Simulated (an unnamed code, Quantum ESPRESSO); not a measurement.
# LiBr (P6_3mc): phonons by linear response, part 2 of 4

Aim: the phonon dispersion of LiBr (P6_3mc), checked by a second program.

Quantum ESPRESSO 7.5; DFT LDA, scalar-relativistic, plane waves, PseudoDojo norm-conserving pseudopotentials.

So far. Step 2 (A first look): A gap of 4.6 eV opens on this mesh, so the crystal is taken as an insulator; the start stands at -1.7 GPa. Step 4 (Ground state): The cell stands at -0.081 GPa, close enough for phonons. The relaxed cell has a = 4.042, c = 6.480 Å (conventional setting).

**5. Phonons on a q mesh**

Linear response treats each wavevector in the unit cell, with no supercell; the 2×2×1 mesh fixes the range of the force constants to be had.

File ph.in:

```
phonons
 &inputph
    prefix='x',
    outdir='./tmp',
    fildyn='x.dyn',
    tr2_ph=1.0d-18,
    epsil=.true.,
    ldisp=.true.,
    nq1=2,
    nq2=2,
    nq3=1,
 /
```

On the command line:

```
OMP_NUM_THREADS=1 mpirun -n 4 ph.x -nk 4 -in ph.in > ph.out
```

Numbers of over 12 decimals in the logs are rounded to 6 here.

The log of the run:

```text
[banners, grids, parts of the stress and lines that vanish by symmetry left out]
[banner, memory and clock lines left out]
Program PHONON v.7.5

[...]
Exchange-correlation= PW
                           (   1   4   0   0   0   0   0)
[...]
(   2 q-points):
[...]
kinetic-energy cut-off    =      66.0000  Ry
     charge density cut-off    =     264.0000  Ry
     convergence threshold     =      1.0E-18
[...]
Exchange-correlation= PW
                           (   1   4   0   0   0   0   0)
[...]
q = (   0.0000000   0.0000000   0.0000000 )
     13 Sym.Ops. (with q -> -q+G )
     G cutoff =  390.2381  (  44859 G-vectors)     FFT grid: ( 40, 40, 64)
     number of k points=    21
[...]
Mode symmetry, C_6v (6mm)  point group:
[...]
Dielectric constant
[...]
End of electric fields calculation
          Dielectric constant in cartesian axis
          (       2.946539628       0.000000000       0.000000000 )
          (      -0.000000000       2.946539628      -0.000000000 )
          (       0.000000000       0.000000000       2.990197412 )
          Effective charges (d Force / dE) in cartesian axis without acoustic sum rule applied (asr)
           atom    1  Li    Mean Z*:        0.99603
      Ex  (        0.98714        0.00000       -0.00000 )
      Ey  (       -0.00000        0.98714        0.00000 )
      Ez  (        0.00000       -0.00000        1.01379 )
           atom    2  Li    Mean Z*:        0.99603
      Ex  (        0.98714        0.00000        0.00000 )
      Ey  (        0.00000        0.98714       -0.00000 )
      Ez  (       -0.00000        0.00000        1.01379 )
           atom    3  Br    Mean Z*:       -0.99785
      Ex  (       -0.98936       -0.00000        0.00000 )
      Ey  (        0.00000       -0.98936        0.00000 )
      Ez  (        0.00000        0.00000       -1.01484 )
           atom    4  Br    Mean Z*:       -0.99785
      Ex  (       -0.98936       -0.00000        0.00000 )
      Ey  (       -0.00000       -0.98936        0.00000 )
      Ez  (        0.00000        0.00000       -1.01484 )
          Effective charges Sum: Mean:       -0.00365
[...]
Effective charges (d Force / dE) in cartesian axis with asr applied:
           atom    1  Li    Mean Z*:        0.99694
[...]
atom    2  Li    Mean Z*:        0.99694
[...]
atom    3  Br    Mean Z*:       -0.99694
[...]
atom    4  Br    Mean Z*:       -0.99694
[...]
Representation #   1 mode #   1
[...]
End of self-consistent calculation
     Convergence has been achieved
     Representation #   2 mode #   2
[...]
End of self-consistent calculation
     Convergence has been achieved
     Representation #   3 mode #   3
[...]
End of self-consistent calculation
     Convergence has been achieved
     Representation #   4 mode #   4
[...]
End of self-consistent calculation
     Convergence has been achieved
     Representation #   5 modes #   5   6
[...]
Convergence has been achieved
     Representation #   6 modes #   7   8
[...]
Convergence has been achieved
     Representation #   7 modes #   9  10
[...]
Convergence has been achieved
     Representation #   8 modes #  11  12
[...]
Convergence has been achieved
[...]
Dielectric constant in cartesian axis
          (       2.946539628       0.000000000       0.000000000 )
          (      -0.000000000       2.946539628      -0.000000000 )
          (       0.000000000       0.000000000       2.990197412 )
          Effective charges (d Force / dE) in cartesian axis without acoustic sum rule applied (asr)
           atom    1  Li    Mean Z*:        0.99603
      Ex  (        0.98714        0.00000       -0.00000 )
      Ey  (       -0.00000        0.98714        0.00000 )
      Ez  (        0.00000       -0.00000        1.01379 )
           atom    2  Li    Mean Z*:        0.99603
      Ex  (        0.98714        0.00000        0.00000 )
      Ey  (        0.00000        0.98714       -0.00000 )
      Ez  (       -0.00000        0.00000        1.01379 )
           atom    3  Br    Mean Z*:       -0.99785
      Ex  (       -0.98936       -0.00000        0.00000 )
      Ey  (        0.00000       -0.98936        0.00000 )
      Ez  (        0.00000        0.00000       -1.01484 )
           atom    4  Br    Mean Z*:       -0.99785
      Ex  (       -0.98936       -0.00000        0.00000 )
      Ey  (       -0.00000       -0.98936        0.00000 )
      Ez  (        0.00000        0.00000       -1.01484 )
          Effective charges Sum: Mean:       -0.00365
[...]
Effective charges (d Force / dE) in cartesian axis with asr applied:
           atom    1  Li    Mean Z*:        0.99694
[...]
atom    2  Li    Mean Z*:        0.99694
[...]
atom    3  Br    Mean Z*:       -0.99694
[...]
atom    4  Br    Mean Z*:       -0.99694
[...]
Effective charges (d P / du) in cartesian axis
[...]
q = (    0.000000000   0.000000000   0.000000000 )
[...]
freq (    1) =       0.019201 [THz] =       0.640477 [cm-1]
     freq (    2) =       0.028645 [THz] =       0.955478 [cm-1]
     freq (    3) =       0.028645 [THz] =       0.955478 [cm-1]
     freq (    4) =       1.259983 [THz] =      42.028522 [cm-1]
     freq (    5) =       1.259983 [THz] =      42.028522 [cm-1]
     freq (    6) =       3.478048 [THz] =     116.015203 [cm-1]
     freq (    7) =       9.218186 [THz] =     307.485595 [cm-1]
     freq (    8) =       9.602769 [THz] =     320.313888 [cm-1]
     freq (    9) =       9.602769 [THz] =     320.313888 [cm-1]
     freq (   10) =       9.694484 [THz] =     323.373169 [cm-1]
     freq (   11) =       9.694484 [THz] =     323.373169 [cm-1]
     freq (   12) =      10.774675 [THz] =     359.404465 [cm-1]
[...]
Mode symmetry, C_6v (6mm)  point group:
     freq (   1-   1) =          0.6  [cm-1]   --> A_1             I+R
     freq (   2-   3) =          1.0  [cm-1]   --> E_1             I+R
     freq (   4-   5) =         42.0  [cm-1]   --> E_2             R
     freq (   6-   6) =        116.0  [cm-1]   --> B_1
     freq (   7-   7) =        307.5  [cm-1]   --> A_1             I+R
     freq (   8-   9) =        320.3  [cm-1]   --> E_2             R
     freq (  10-  11) =        323.4  [cm-1]   --> E_1             I+R
     freq (  12-  12) =        359.4  [cm-1]   --> B_1
[...]
Mode symmetry, C_2v (mm2)  point group:
[...]
Convergence has been achieved
[...]
Convergence has been achieved
[...]
Convergence has been achieved
[...]
Convergence has been achieved
[...]
Convergence has been achieved
[...]
Convergence has been achieved
[...]
Convergence has been achieved
[...]
Convergence has been achieved
[...]
Convergence has been achieved
[...]
Convergence has been achieved
     Representation #  11 mode #  11
[...]
End of self-consistent calculation
     Convergence has been achieved
     Representation #  12 mode #  12
[...]
End of self-consistent calculation
     Convergence has been achieved
[...]
q = (    0.000000000  -0.577350269   0.000000000 )
[...]
freq (    1) =       1.123129 [THz] =      37.463538 [cm-1]
     freq (    2) =       1.783015 [THz] =      59.474992 [cm-1]
     freq (    3) =       1.785513 [THz] =      59.558289 [cm-1]
     freq (    4) =       2.404292 [THz] =      80.198559 [cm-1]
     freq (    5) =       3.065819 [THz] =     102.264719 [cm-1]
     freq (    6) =       3.415615 [THz] =     113.932641 [cm-1]
     freq (    7) =       9.325628 [THz] =     311.069461 [cm-1]
     freq (    8) =       9.382381 [THz] =     312.962536 [cm-1]
     freq (    9) =       9.503758 [THz] =     317.011234 [cm-1]
     freq (   10) =       9.633761 [THz] =     321.347685 [cm-1]
     freq (   11) =      11.103826 [THz] =     370.383768 [cm-1]
     freq (   12) =      11.226233 [THz] =     374.466819 [cm-1]
[...]
Mode symmetry, C_2v (mm2)  point group:
     freq (   1-   1) =         37.5  [cm-1]   --> A_2  D_2  S_2
     freq (   2-   2) =         59.5  [cm-1]   --> B_2  D_4  S_4
     freq (   3-   3) =         59.6  [cm-1]   --> B_1  D_3  S_3
     freq (   4-   4) =         80.2  [cm-1]   --> A_1  D_1  S_1
     freq (   5-   5) =        102.3  [cm-1]   --> B_1  D_3  S_3
     freq (   6-   6) =        113.9  [cm-1]   --> A_1  D_1  S_1
     freq (   7-   7) =        311.1  [cm-1]   --> B_1  D_3  S_3
     freq (   8-   8) =        313.0  [cm-1]   --> A_1  D_1  S_1
     freq (   9-   9) =        317.0  [cm-1]   --> B_2  D_4  S_4
     freq (  10-  10) =        321.3  [cm-1]   --> A_2  D_2  S_2
     freq (  11-  11) =        370.4  [cm-1]   --> A_1  D_1  S_1
     freq (  12-  12) =        374.5  [cm-1]   --> B_1  D_3  S_3
```

Numbers from this step:

```yaml
miss_of_the_charge_sum_rule: 0.004440 e
largest_acoustic_frequency_at_the_zone_centre_before_the_sum_rule: 0.96 cm⁻¹
highest_optical_zone_centre_mode_no_lo_to_term: 359.4 cm⁻¹
lowest_optical_zone_centre_mode: 42.03 cm⁻¹
mean_high_frequency_dielectric_constant: 2.961
largest_born_charge_in_size_third_of_the_trace: 0.9979 e
lowest_mode_on_the_q_mesh_acoustic_ones_at_the_zone_centre_apart: 37.46 cm⁻¹
```

Frequencies (cm⁻¹) at each irreducible wavevector; negative means imaginary. Frequencies by wavevector:

| q (fractions) | star | mode 1 | mode 2 | mode 3 | mode 4 | mode 10 | mode 11 | mode 12 |
| --- | --- | --- | --- | --- | --- | --- | --- | --- |
| 0 0 0 | 1 | 0.64 | 0.96 | 0.96 | 42.03 | 323.4 | 323.4 | 359.4 |
| 0 -0.5 0 | 3 | 37.46 | 59.47 | 59.56 | 80.2 | 321.4 | 370.4 | 374.5 |

Optical modes; normalised displacements of the dynamical-matrix file. Modes at Γ, with each element's share of the kinetic energy:

| mode | frequency (cm⁻¹) | symmetry | Li % | Br % |
| --- | --- | --- | --- | --- |
| 1 | 42.0 | E2 | 8 | 92 |
| 2 | 42.0 | E2 | 8 | 92 |
| 3 | 116.0 | B1 | 1 | 99 |
| 4 | 307.5 | A1 | 92 | 8 |
| 5 | 320.3 | E2 | 92 | 8 |
| 6 | 320.3 | E2 | 92 | 8 |
| 7 | 323.4 | E1 | 92 | 8 |
| 8 | 323.4 | E1 | 92 | 8 |
| 9 | 359.4 | B1 | 99 | 1 |

Displacements in mode 1 (42.0 cm⁻¹), the largest set to 1:
```
Li1  0.03  0.97  0.00
Li2 -0.03 -0.97  0.00
Br3 -0.03 -1.00  0.00
Br4  0.03  1.00  0.00
```

Displacements in mode 9 (359.4 cm⁻¹), the largest set to 1:
```
Li1  0.00  0.00  1.00
Li2  0.00  0.00 -1.00
Br3  0.00  0.00 -0.03
Br4  0.00  0.00  0.03
```

Born charge (rows field, columns displacement), before the sum rule (e), principal values of the symmetric part by kind of site:

| atom | atoms with these values | low | middle | high | mean |
| --- | --- | --- | --- | --- | --- |
| Li1 | 2 | 0.99 | 0.99 | 1.01 | 1.00 |
| Br3 | 2 | -1.01 | -0.99 | -0.99 | -1.00 |

In full for Li1:

```
0.99 0.00 0.00
0.00 0.99 0.00
0.00 0.00 1.01
```

High-frequency dielectric tensor:

```
2.95 0.00 0.00
0.00 2.95 0.00
0.00 0.00 2.99
```

The acoustic modes at Γ come out as far as 1.0 cm⁻¹ from zero, where they should vanish, a small numerical error; the Born charges miss their sum rule by 0.0044 e, which is good.

**6. Fourier transform to real space**

The dynamical matrices of the mesh are Fourier-transformed to force constants in real space, after the long-range dipole part is taken out.

File q2r.in:

```
 &input
    fildyn='x.dyn',
    zasr='simple',
    flfrc='x.fc',
 /
```

On the command line:

```
q2r.x < q2r.in > q2r.out
```

The log of the run:

```text
[banners, grids, parts of the stress and lines that vanish by symmetry left out]
[banner, memory and clock lines left out]
Program Q2R v.7.5

  reading grid info from file x.dyn0

  reading force constants from file x.dyn1
 macroscopic fields = T
   2.94654  -0.00000   0.00000
   0.00000   2.94654   0.00000
[...]
na=            1
[...]
na=            2
[...]
na=            3
[...]
na=            4
[...]
-0.00000  -0.98936   0.00000
   0.00000   0.00000  -1.01484
  alpha Ewald:    1.478174
  nqs=            1
 q=   0.00000000  0.00000000  0.00000000
  reading force constants from file x.dyn2
  alpha Ewald:    1.478174
  nqs=            3
 q=   0.00000000 -0.57735027  0.00000000
 q=   0.50000000  0.28867514  0.00000000
 q=  -0.50000000  0.28867514  0.00000000

      q-space grid ok, #points =    4

      fft-check warning: sum of imaginary terms = 3.055814E-10
```

**7. Dispersion**

From the force constants any wavevector is cheap; points of the mesh come back as solved, but for the sum rule and, in polar crystals, the LO-TO term at Γ; the rest is interpolation.

File matdyn.in:

```
 &input
    asr='simple',
    flfrc='x.fc',
    flfrq='x.freq',
    flvec='x.modes',
    q_in_band_form=.true.,
    q_in_cryst_coord=.true.,
 /
12
  0.0000000   0.0000000   0.0000000  12  ! GAMMA
  0.5000000   0.0000000   0.0000000  12  ! M
  0.3333333   0.3333333   0.0000000  12  ! K
  0.0000000   0.0000000   0.0000000  12  ! GAMMA
  0.0000000   0.0000000   0.5000000  12  ! A
  0.5000000   0.0000000   0.5000000  12  ! L
  0.3333333   0.3333333   0.5000000  12  ! H
  0.0000000   0.0000000   0.5000000   1  ! A
  0.5000000   0.0000000   0.5000000  12  ! L
  0.5000000   0.0000000   0.0000000   1  ! M
  0.3333333   0.3333333   0.5000000  12  ! H
  0.3333333   0.3333333   0.0000000   1  ! K
```

On the command line:

```
matdyn.x -in matdyn.in > matdyn.out
```

The log of the run:

```text
[banner, memory and clock lines left out]
Program MATDYN v.7.5

 mass for atomic type   1 not given; uses mass from file x.fc
 mass for atomic type   2 not given; uses mass from file x.fc
```

Read from the output:

```yaml
lowest_frequency_on_the_path: -121.5 cm⁻¹
```

Matdyn.x, sum rule simple. Phonon branches along the path, in cm⁻¹:

| point | branch 1 | branch 2 | branch 3 | branch 4 | branch 9 | branch 10 | branch 11 | branch 12 |
| --- | --- | --- | --- | --- | --- | --- | --- | --- |
| Γ | 0 | 0 | 0 | 42 | 320 | 323 | 359 | 400 |
| halfway | 26 | 35 | 52 | 71 | 326 | 333 | 349 | 391 |
| M | 38 | 60 | 60 | 80 | 317 | 321 | 370 | 374 |
| halfway | 53 | 61 | 68 | 82 | 326 | 332 | 362 | 366 |
| K | 65 | 66 | 66 | 90 | 342 | 347 | 347 | 351 |
| halfway | 37 | 40 | 63 | 74 | 323 | 339 | 349 | 385 |
| Γ | 0 | 0 | 0 | 42 | 320 | 323 | 359 | 400 |
| halfway | -62 | -62 | 51 | 56 | 321 | 321 | 355 | 397 |
| A | -116 | -116 | 79 | 79 | 322 | 322 | 346 | 411 |
| halfway | -119 | -76 | 81 | 86 | 326 | 332 | 346 | 390 |
| L | -122 | -13 | 78 | 86 | 327 | 328 | 359 | 377 |
| halfway | -120 | 38 | 76 | 85 | 321 | 339 | 355 | 371 |
| H | -119 | 67 | 67 | 87 | 319 | 350 | 350 | 363 |
| halfway | -119 | -64 | 80 | 86 | 328 | 337 | 344 | 386 |
| A | -116 | -116 | 79 | 79 | 322 | 322 | 346 | 411 |
| jump to L | -122 | -13 | 78 | 86 | 327 | 328 | 359 | 377 |
| halfway | -56 | 65 | 71 | 78 | 318 | 321 | 366 | 372 |
| M | 38 | 60 | 60 | 80 | 317 | 321 | 370 | 374 |
| jump to H | -119 | 67 | 67 | 87 | 319 | 350 | 350 | 363 |
| halfway | -24 | 69 | 69 | 96 | 342 | 346 | 346 | 349 |
| K | 65 | 66 | 66 | 90 | 342 | 347 | 347 | 351 |

The path dips to 122i cm⁻¹ between the solved wavevectors, whose modes are all real, so the dip may come from the interpolation.

**8. Sums over the zone**

Sums over the zone need many more wavevectors than were solved, so the interpolation is sampled on a dense mesh.

File matdyn.in:

```
 &input
    asr='simple',
    flfrc='x.fc',
    dos=.true.,
    fldos='x.dos',
    nk1=13,
    nk2=13,
    nk3=7,
    deltaE=1.0,
 /
```

On the command line:

```
matdyn.x -in matdyn.in > matdyn.out
```

The log of the run:

```text
[banner, memory and clock lines left out]
Program MATDYN v.7.5

 mass for atomic type   1 not given; uses mass from file x.fc
 mass for atomic type   2 not given; uses mass from file x.fc
```

Numbers from this step:

| Quantity | Value |
| --- | --- |
| share of modes beyond 3i cm⁻¹ on the dense interpolated mesh | 0.072 |

The phonon density of states has structure finer than the step of the table below, so its rows give means over 20 cm⁻¹, whole bins alone (the curve runs from -105 to 405 cm⁻¹). Peaks (cm⁻¹: height): total 81.4: 0.137, 108.4: 0.100, 315.4: 0.226, 324.4: 0.183, 348.4: 0.0787; Br -101.6: 0.0266, 60.4: 0.0701, 81.4: 0.130, 108.4: 0.0992, 315.4: 0.0209; Li 315.4: 0.205, 324.4: 0.171, 348.4: 0.0771.

Tetrahedra. The phonon density of states by wavenumber; means over each step; values in 1/cm⁻¹/cell:

| wavenumber (cm⁻¹) | total | Br | Li |
| --- | --- | --- | --- |
| -80 | 0.00876 | 0.00753 | 0.00122 |
| -60 | 0.00779 | 0.00688 | 9.2e-4 |
| -40 | 0.00659 | 0.00591 | 6.8e-4 |
| -20 | 0.00629 | 0.00570 | 5.9e-4 |
| 0 | 0.00700 | 0.00639 | 6.1e-4 |
| 20 | 0.00920 | 0.00845 | 7.5e-4 |
| 40 | 0.0203 | 0.0188 | 0.00151 |
| 60 | 0.0590 | 0.0551 | 0.00387 |
| 80 | 0.0912 | 0.0865 | 0.00466 |
| 100 | 0.0585 | 0.0575 | 0.00108 |
| 120 | 0.0117 | 0.0116 | 7.7e-5 |
| 140 | 0 | 0 | 0 |
| 160 | 0 | 0 | 0 |
| 180 | 0 | 0 | 0 |
| 200 | 0 | 0 | 0 |
| 220 | 0 | 0 | 0 |
| 240 | 0 | 0 | 0 |
| 260 | 0 | 0 | 0 |
| 280 | 0 | 0 | 0 |
| 300 | 0.0156 | 0.00130 | 0.0143 |
| 320 | 0.146 | 0.0116 | 0.135 |
| 340 | 0.0540 | 0.00228 | 0.0517 |
| 360 | 0.0428 | 9.7e-4 | 0.0418 |
| 380 | 0.0311 | 0.00127 | 0.0298 |

**9. Zone-centre analysis**

A rigid shift of the crystal must cost nothing, but grids and finite bases break this; the acoustic sum rule is imposed before the matrix is diagonalised again. With Born charges the intensities follow, and the static dielectric tensor.

File dynmat.in:

```
 &input
    fildyn='x.dyn1',
    asr='simple',
    lperm=.true.,
 /
```

On the command line:

```
dynmat.x -in dynmat.in > dynmat.out
```

The log of the run:

```text
[banner, memory and clock lines left out]
Program DYNMAT v.7.5

     Reading Dynamical Matrix from file x.dyn1
     ...Force constants read
     ...epsilon and Z* read
     A direction for q was not specified:TO-LO splitting will be absent

     Polarizability (A^3 units)
     multiply by 0.604706 for Clausius-Mossotti correction
        14.205614   -0.000000    0.000000
         0.000000   14.205614    0.000000
         0.000000   -0.000000   14.524224

     IR activities are in (D/A)^2/amu units

# mode   [cm-1]    [THz]      IR
    1     -0.00   -0.0000    0.0000
    2     -0.00   -0.0000    0.0000
    3      0.00    0.0000    0.0000
    4     42.02    1.2597    0.0000
    5     42.02    1.2597    0.0000
    6    116.01    3.4780    0.0000
    7    307.49    9.2182    7.4346
    8    320.31    9.6025    0.0000
    9    320.31    9.6025    0.0000
   10    323.37    9.6943    7.0574
   11    323.37    9.6943    7.0574
   12    359.40   10.7747    0.0000

Electronic dielectric permittivity tensor (relative, adimensional)
         2.946540   -0.000000    0.000000
         0.000000    2.946540    0.000000
         0.000000   -0.000000    2.990197

 ... with zone-center polar mode contributions
         4.516196    0.000000   -0.000000
         0.000000    4.516196    0.000000
        -0.000000    0.000000    4.818944

 [cm-1]
[end of the log left out, with the tail of the file of modes that dynmat.x writes under the same name]
```

Numbers from this step:

| Quantity | Value |
| --- | --- |
| lowest optical zone-centre mode | 42.02 cm⁻¹ |
| mean static dielectric constant | 4.617 |

Zone-centre frequencies as printed; negative means imaginary. Modes:

| mode | frequency (cm⁻¹) |
| --- | --- |
| 1 | 0 |
| 2 | 0 |
| 3 | 0 |
| 4 | 42.02 |
| 5 | 42.02 |
| 6 | 116 |
| 7 | 307.5 |
| 8 | 320.3 |
| 9 | 320.3 |
| 10 | 323.4 |
| 11 | 323.4 |
| 12 | 359.4 |

Degenerate modes summed, no LO-TO term. Infrared lines, with heights relative to the strongest:

| position (cm⁻¹) | lines merged | label | IR intensity, relative |
| --- | --- | --- | --- |
| 42 | 2 | E2 | 0.0 |
| 116 | 1 | B1 | 0.0 |
| 307 | 1 | A1 | 53 |
| 320 | 2 | E2 | 0.0 |
| 323 | 2 | E1 | 100 |
| 359 | 1 | B1 | 0.0 |

Static dielectric tensor (ions relaxed, fixed cell):

```
4.52 0.00 0.00
0.00 4.52 0.00
0.00 0.00 4.82
```

The rule moves no optical mode by more than 0.1 cm⁻¹.

(Continued in part 3 of 4.)

[Host names and launcher messages were left out of these logs when they were recorded.]

[Logs are printed without paths, hosts, clocks, repeated set-up lines and the standing remarks that a program may print on its own settings, such as how far it seeks lower states.]

[Hosts, paths, dates, database ids (printed as entryN), source tags and the programs' standing remarks are cut or masked in the printed files.]
